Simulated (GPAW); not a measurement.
BaF2 (Frankdicksonite), treated twice.

It takes space group Fm-3m (No. 225, cubic). The conventional cell has a = 6.200 Å, b = 6.200 Å, c = 6.200 Å, α = 90.00°, β = 90.00°, γ = 90.00°. Nearest to Ba lie 8 F at 2.68 Å. Nearest to F lie 4 Ba at 2.68 Å. Farther neighbours and most contacts between anions are not listed.

```xyz
3
Lattice="0.0000 3.1001 3.1001 3.1000 0.0000 3.1000 3.1001 3.1001 0.0000" Properties=species:S:1:pos:R:3 pbc="T T T"
Ba    0.0000    0.0000    0.0000
F     1.5500    1.5500    1.5500
F     4.6501    4.6501    4.6501
```

The cell and positions come from the Crystallography Open Database and are kept as given unless a step says otherwise. Spin-orbit coupling is left out unless a run names it.

The first (GPAW, G0W0 on PBE, PAW, 4×4×4 mesh, 326 bands, screening to 180 eV, Godby-Needs plasmon pole) moved the gap on the mesh from 6.78 eV to 9.45 eV.

Q: What gap does the second give (GPAW, one-shot HSE06 on PBE, PAW, 4×4×4 mesh, static)?

8.85 eV, that is −0.60 eV from the first. A hybrid holds a fixed share of exchange, and no screening is computed.

Measured cost of this study's runs, whether or not they are used above (GPAW, BaF2, 3 atoms, cutoff 600 eV), all on 4 MPI ranks of Intel Xeon Platinum 8488C (Sapphire Rapids), shared host:

| run | level | k-mesh | bands | screening cutoff | frequencies | wall time |
| --- | --- | --- | --- | --- | --- | --- |
| SCF | PBE | 6×6×6 | – | – | – | 5.5 s |
| states at fixed density | PBE | 4×4×4 | 713 | – | – | 17 s |
| G0W0 | PBE | 4×4×4 | 326 | 180 eV | plasmon pole | 3.2 min |
| hybrid levels | HSE06 on PBE | 4×4×4 | – | – | – | 3.6 s |

Each time is that of one step. Some steps read the files of earlier runs, which need not all be listed here.

[Paths, hosts, dates, memory and timing lines, banners, echoed tables and standing remarks are left out of the program output.]

[Logs are printed without paths, hosts, clocks, repeated set-up lines and the standing remarks that a program may print on its own settings, such as how far it seeks lower states.]

[Runs of the session that timed out or met a known fault of the program may be left out.]

[Hosts, paths, dates, database ids (printed as entryN), source tags and the programs' standing remarks are cut or masked in the printed files.]
